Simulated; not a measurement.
Records of electronic-structure calculations.

### Phonon transport in GaN (P6_3mc)

It takes space group P6_3mc (No. 186, hexagonal). Conventional cell: a = 3.152 Å, b = 3.152 Å, c = 5.138 Å, α = 90.00°, β = 90.00°, γ = 120.00°. Nearest to Ga lie 4 N at 1.93 Å. N has 4 Ga at 1.93 Å nearest. Farther neighbours and most contacts between anions are not listed.

```xyz
4
Lattice="3.1516 0.0000 0.0000 -1.5758 2.7294 0.0000 0.0000 0.0000 5.1383" Properties=species:S:1:pos:R:3 pbc="T T T"
Ga    0.0000    1.8196   -0.0036
Ga    1.5758    0.9098    2.5656
N     0.0000    1.8196    1.9305
N     1.5758    0.9098    4.4996
```

- method: DFT LDA, scalar-relativistic, plane waves, PAW; PAW set soft_1
- program: unnamed code
- settings of one run: cutoff 420 eV, 12×12×4 k-mesh, fixed occupations, search for lower states off, third order supercell 3×3×2, pair cutoff 3.848 Å, distances inside cutoff 3, atoms in the supercell 72, q-mesh of the transport sums 23×23×13, isotopes natural, dipole term asked on, 6×6×4 q-mesh, PAW set soft 1
- cost: 5 runs, 30 min in all on 1 × NVIDIA GB200 with 18 threads of Arm Neoverse V2, shared host (the runs of this entry)
- notes: The database entry behind the starting cell differs from later determinations by our own check (about 0.3 % short, ideal inner coordinate). The program’s warnings: phonon interpolation lacks quadrupole term and rigid motions undeclared. The first rung (72 atoms, cutoff 2.08 Å) gave 309 W/(m K) by relaxation time for 0.27 times the cost of the last; short cutoffs miss scattering channels and can err either way, and the meshes changed too. A measured thermal conductivity near room temperature is 210 W/m/K (arXiv:1611.05714); the calculated 241 W/m/K differs by +15 %. Four-phonon, defect and boundary scattering, which are left out, would lower the calculated value; thermal expansion is left out too. The conductivities include the coherence part between close branches; the shares for grains, isotopes, branches and paths are of the relaxation-time populations alone. Cubic couplings among atoms farther apart than the pair cutoff are dropped, and neither the cutoff nor the q-mesh was shown to be converged here.
- highest frequency: 735.6 cm⁻¹
- Debye temperature from the second moment: 885 K
- κ at 300 K (relaxation time): 240.7 W/m/K
- mean free path at half of κ: 348 nm
- share of κ above the three lowest branches: 0.325

The lattice of GaN conducts 241 W/(m K) at 300 K by LDA (mean over directions, relaxation-time solution). Above 300 K the relaxation-time κ falls as T^-0.85.

**Phonon transport in CaO (Lime, Fm-3m)**

The structure is cubic, space group Fm-3m (No. 225). Conventional cell: a = 4.707 Å, b = 4.707 Å, c = 4.707 Å, α = 90.00°, β = 90.00°, γ = 90.00°. Nearest to Ca lie 6 O at 2.35 Å. Nearest to O lie 6 Ca at 2.35 Å. Farther neighbours and most contacts between anions are not listed.

```xyz
2
Lattice="0.0000 2.3537 2.3537 2.3537 0.0000 2.3537 2.3537 2.3537 0.0000" Properties=species:S:1:pos:R:3 pbc="T T T"
Ca    0.0000    0.0000    0.0000
O     2.3537    2.3537    2.3537
```

* method: DFT LDA, scalar-relativistic, plane waves, PAW; PAW set soft_1
* program: unnamed code
* settings of one run: cutoff 420 eV, 12×12×12 k-mesh, fixed occupations, search for lower states off, third order supercell 3×3×3, pair cutoff 4.227 Å, distances inside cutoff 3, atoms in the supercell 54, q-mesh of the transport sums 23×23×23, isotopes natural, dipole term asked on, 6×6×6 q-mesh, PAW set soft 1
* notes: The program’s warnings: rigid motions undeclared and third order batch solves more supercells. The first rung (16 atoms, cutoff 2.50 Å) gave 262 W/(m K) by relaxation time for 0.063 times the cost of the last; short cutoffs miss scattering channels and can err either way, and the meshes changed too. A measured thermal conductivity near room temperature is 27 W/m/K (arXiv:1611.05714); the calculated 34.7 W/m/K differs by +28 %. The relaxed cell is 6 % smaller in volume than the database cell, which stiffens most phonons and usually raises κ; no run here tested that. Four-phonon, defect and boundary scattering, which are left out, would lower the calculated value; thermal expansion is left out too. The conductivities include the coherence part between close branches; the shares for grains, isotopes, branches and paths are of the relaxation-time populations alone. Cubic couplings among atoms farther apart than the pair cutoff are dropped, and neither the cutoff nor the q-mesh was shown to be converged here.
* highest frequency: 569.5 cm⁻¹
* Debye temperature from the second moment: 587 K
* κ at 300 K (relaxation time): 34.68 W/m/K
* mean free path at half of κ: 34.3 nm
* share of κ above the three lowest branches: 0.078

The lattice of CaO (Lime) conducts 34.7 W/(m K) at 300 K by LDA (mean over directions, relaxation-time solution). Above 300 K the relaxation-time κ falls as T^-0.98, near the 1/T law of three-phonon scattering.

## Heat carried by phonons in NaF (Villiaumite, Fm-3m)

It takes space group Fm-3m (No. 225, cubic). The conventional cell has a = 4.502 Å, b = 4.502 Å, c = 4.502 Å, α = 90.00°, β = 90.00°, γ = 90.00°. Nearest to Na lie 6 F at 2.25 Å. Nearest to F lie 6 Na at 2.25 Å. Farther neighbours and most contacts between anions are not listed.

```
Na F
1.0
     0.00000    2.25103    2.25103
     2.25103    0.00000    2.25103
     2.25103    2.25103    0.00000
Na F
1 1
Direct
  0.00000 0.00000 0.00000
  0.50000 0.50000 0.50000
```

- method: DFT LDA, scalar-relativistic, plane waves, PAW; PAW set soft_1
- program: unnamed code
- settings of one run: cutoff 420 eV, 8×8×8 k-mesh, fixed occupations, search for lower states off, third order supercell 4×4×4, pair cutoff 5.183 Å, distances inside cutoff 5, atoms in the supercell 128, q-mesh of the transport sums 23×23×23, isotopes natural, dipole term asked on, 4×4×4 supercell, PAW set soft 1
- cost: 5 runs, 3.6 min in all on 1 × NVIDIA GB200 with 18 threads of Arm Neoverse V2, shared host (the runs of this entry)
- notes: The program’s warnings: rigid motions undeclared and third order batch solves more supercells. A measured thermal conductivity near room temperature is 18.4 W/m/K (arXiv:1611.05714); the calculated 32.5 W/m/K differs by +77 %. The relaxed cell is 9 % smaller in volume than the database cell, which stiffens most phonons and usually raises κ; no run here tested that. Four-phonon, defect and boundary scattering, which are left out, would lower the calculated value; thermal expansion is left out too. The conductivities include the coherence part between close branches; the shares for grains, isotopes, branches and paths are of the relaxation-time populations alone. Cubic couplings among atoms farther apart than the pair cutoff are dropped, and neither the cutoff nor the q-mesh was shown to be converged here.
- highest frequency: 427.5 cm⁻¹
- Debye temperature from the second moment: 463 K
- κ at 300 K (relaxation time): 32.54 W/m/K
- mean free path at half of κ: 22.8 nm
- share of κ above the three lowest branches: 0.126

The lattice of NaF (Villiaumite) conducts 32.5 W/(m K) at 300 K by LDA (mean over directions, relaxation-time solution). Above 300 K the relaxation-time κ falls as T^-0.98, near the 1/T law of three-phonon scattering.

## Phonon transport in ZnO (zincite, P6_3mc)

Symmetry: P6_3mc, No. 186, hexagonal system. Conventional cell: a = 3.187 Å, b = 3.187 Å, c = 5.152 Å, α = 90.00°, β = 90.00°, γ = 120.00°. Zn has 4 O at 1.94 to 1.95 Å nearest. Nearest to O lie 4 Zn at 1.94 to 1.95 Å. Farther neighbours and most contacts between anions are not listed.

```xyz
4
Lattice="3.1875 0.0000 0.0000 -1.5937 2.7604 0.0000 0.0000 0.0000 5.1524" Properties=species:S:1:pos:R:3 pbc="T T T"
Zn    0.0000    1.8403    2.5776
Zn    1.5937    0.9201    0.0014
O     1.5937    0.9201    1.9514
O     0.0000    1.8403    4.5276
```

- method: DFT LDA, scalar-relativistic, plane waves, PAW; PAW set soft_1
- program: unnamed code
- settings of one run: cutoff 420 eV, 9×9×6 k-mesh, fixed occupations, search for lower states off, third order supercell 3×3×2, pair cutoff 3.887 Å, distances inside cutoff 3, atoms in the supercell 72, q-mesh of the transport sums 17×17×9, isotopes natural, dipole term asked on, 3×3×2 supercell, PAW set soft 1
- notes: The program’s warnings: phonon interpolation lacks quadrupole term and rigid motions undeclared. A measured thermal conductivity near room temperature is 60 W/m/K (arXiv:1611.05714); the calculated 47.6 W/m/K differs by -21 %. Missing scattering can’t explain a value that is too low; the supercell, the cutoff, the meshes, the functional and the use of 0 K frequencies can. The conductivities include the coherence part between close branches; the shares for grains, isotopes, branches and paths are of the relaxation-time populations alone. Cubic couplings among atoms farther apart than the pair cutoff are dropped, and neither the cutoff nor the q-mesh was shown to be converged here.
- highest frequency: 561.8 cm⁻¹
- Debye temperature from the second moment: 685 K
- κ at 300 K (relaxation time): 45.05 W/m/K
- κ at 300 K (full solution): 47.65 W/m/K
- mean free path at half of κ: 80 nm
- share of κ above the three lowest branches: 0.275

The lattice of ZnO (zincite) conducts 47.6 W/(m K) at 300 K by LDA (mean over directions, full solution). The full solution lies +6 % from the relaxation-time value at 300 K, so the relaxation-time approximation serves here.

**Phonon transport in PbS (Galena, Fm-3m)**

Symmetry: Fm-3m, No. 225, cubic system. Conventional cell: a = 5.846 Å, b = 5.846 Å, c = 5.846 Å, α = 90.00°, β = 90.00°, γ = 90.00°. Nearest to Pb lie 6 S at 2.92 Å. Nearest to S lie 6 Pb at 2.92 Å. Farther neighbours and most contacts between anions are not listed.

```xyz
2
Lattice="0.0000 2.9231 2.9231 2.9231 0.0000 2.9231 2.9231 2.9231 0.0000" Properties=species:S:1:pos:R:3 pbc="T T T"
Pb    0.0000    0.0000    0.0000
S     2.9231    2.9231    2.9231
```

- method: DFT LDA, scalar-relativistic, plane waves, PAW; PAW set soft_1
- program: unnamed code
- settings of one run: cutoff 420 eV, 12×12×12 k-mesh, Gaussian occupations, smearing width 0.01 eV, search for lower states off, third order supercell 3×3×3, pair cutoff 4.284 Å, distances inside cutoff 2, atoms in the supercell 54, q-mesh of the transport sums 19×19×19, isotopes natural, 6×6×6 q-mesh, PAW set soft 1
- cost: 5 runs, 6.4 min in all on 1 × NVIDIA GB200 with 18 threads of Arm Neoverse V2, shared host (the runs of this entry)
- notes: The database entry behind the starting cell differs from later determinations by our own check (about 0.1 % short). The program’s warnings: phonon interpolation lacks dipole term. The first rung (16 atoms, cutoff 3.07 Å) gave 7.21 W/(m K) by relaxation time for 0.28 times the cost of the last; short cutoffs miss scattering channels and can err either way, and the meshes changed too. A measured thermal conductivity near room temperature is 2.9 W/m/K (arXiv:1611.05714); the calculated 3.47 W/m/K differs by +20 %. The relaxed cell is 4 % smaller in volume than the database cell, which stiffens most phonons and usually raises κ; no run here tested that. Four-phonon, defect and boundary scattering, which are left out, would lower the calculated value; thermal expansion is left out too. The dipole–dipole term is absent, so optical branches near the zone centre lack their LO–TO splitting and κ is less certain. The conductivities include the coherence part between close branches; the shares for grains, isotopes, branches and paths are of the relaxation-time populations alone. Cubic couplings among atoms farther apart than the pair cutoff are dropped, and neither the cutoff nor the q-mesh was shown to be converged here.
- highest frequency: 248.4 cm⁻¹
- Debye temperature from the second moment: 250 K
- κ at 300 K (relaxation time): 3.235 W/m/K
- κ at 300 K (full solution): 3.468 W/m/K
- mean free path at half of κ: 10.7 nm
- share of κ above the three lowest branches: 0.266

The lattice of PbS (Galena) conducts 3.47 W/(m K) at 300 K by LDA (mean over directions, full solution). The full solution lies +7 % from the relaxation-time value at 300 K.

Wall times in the study that this comes from, which may hold more runs than are used here (LDA, cutoff 420 eV), on shared hosts:

| run | formula | atoms | k-mesh | q-mesh | supercell | third-order supercell | dense mesh | hardware | runs | wall time |
| --- | --- | --- | --- | --- | --- | --- | --- | --- | --- | --- |
| SCF | ZnO | 4 | 6×6×4 | – | – | – | – | 1 × NVIDIA GB200 (shared by up to 2 runs) with 18 threads of Arm Neoverse V2 | 1 | 0.79 s |
| cell relaxation | ZnO | 4 | 9×9×6 | – | – | – | – | 1 × NVIDIA GB200 (shared by up to 2 runs) with 18 threads of Arm Neoverse V2 | 2 | 1.6 to 3.6 s each |
| finite-displacement phonons and thermal conductivity | ZnO | 4 in the unit cell | 9×9×6 | – | 3×3×2 | 3×3×2 | 17×17×9 | 1 × NVIDIA GB200 (shared by up to 2 runs) with 18 threads of Arm Neoverse V2 | 1 | 31 min |
| SCF | CaO | 2 | 6×6×6 | – | – | – | – | 1 × NVIDIA GB200 with 18 threads of Arm Neoverse V2 | 1 | 1.3 s |
| cell relaxation | CaO | 2 | 8×8×8 | – | – | – | – | 1 × NVIDIA GB200 with 18 threads of Arm Neoverse V2 | 1 | 3.5 s |
| cell relaxation | CaO | 2 | 9×9×9 | – | – | – | – | 1 × NVIDIA GB200 with 18 threads of Arm Neoverse V2 | 1 | 1.6 s |
| finite-displacement phonons and thermal conductivity (altered settings) | CaO | 2 in the unit cell | 8×8×8 | 4×4×4 | – | 2×2×2 | 13×13×13 | 1 × NVIDIA GB200 with 18 threads of Arm Neoverse V2 | 1 | 19 s |
| finite-displacement phonons and thermal conductivity | CaO | 2 in the unit cell | 12×12×12 | 6×6×6 | – | 3×3×3 | 23×23×23 | 1 × NVIDIA GB200 with 18 threads of Arm Neoverse V2 | 1 | 2.7 min |

[Logs are printed without paths, hosts, clocks, repeated set-up lines and the standing remarks that a program may print on its own settings, such as how far it seeks lower states.]

[Hosts, paths, dates, database ids (printed as entryN), source tags and the programs' standing remarks are cut or masked in the printed files.]

[A step with changed settings may run another functional than the one named; its input shows which.]
